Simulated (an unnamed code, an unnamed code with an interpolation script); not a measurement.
Rows from a G0W0 calculation on GaS (P6_3/mmc) (unnamed code; G0W0 on LDA, plane waves, PAW; PAW set soft_1; 6×6×2 mesh, 719 empty bands, screening to 150 eV, PAW set soft_1 files), in eV. Spin-orbit coupling is left out.

```csv
row,k,band,start,Σx,Σc at the solution,Vxc
A,"(0.000, -0.500, 0.000)",c2,7.560,-9.252,-3.896,-13.789
B,"(0.000, -0.500, 0.000)",c1,7.529,-8.157,-3.670,-12.210
C,Γ,c2,8.253,-10.652,-4.195,-15.499
D,Γ,v1,6.099,-17.490,1.196,-15.723
E,"(0.000, -0.500, 0.000)",v1,4.424,-16.157,1.487,-14.069
F,Γ,c1,7.500,-10.575,-3.993,-15.216
```

Question: Work out each quasiparticle level and how far it moved.

The quasiparticle equation reads E = start + Σx + Σc(E) − Vxc.

```
row  E (eV)  shift (eV)
  A   8.200      +0.641
  B   7.913      +0.384
  C   8.904      +0.652
  D   5.527      −0.571
  E   3.824      −0.601
  F   8.149      +0.648
```

The gap over the computed points goes from 1.40 eV to 2.39 eV.

Limits: not at the basis limit; no spin-orbit coupling.

The run (unnamed code, G0W0, LDA, GaS, 8 atoms, k-mesh 6×6×2, cutoff 420 eV, 719 empty bands, screening cutoff 150 eV, contour deformation) took 4.3 min on 1 × NVIDIA H100 80GB HBM3 (shared by up to 6 runs) with 3 threads of AMD EPYC 7R13 (Zen 3), shared host.

[Paths, hosts, dates, memory and timing lines, banners, echoed tables and standing remarks are left out of the program output.]

[Logs are printed without paths, hosts, clocks, repeated set-up lines and the standing remarks that a program may print on its own settings, such as how far it seeks lower states.]

[Runs of the session that timed out or met a known fault of the program may be left out.]

[Hosts, paths, dates, database ids (printed as entryN), source tags and the programs' standing remarks are cut or masked in the printed files.]
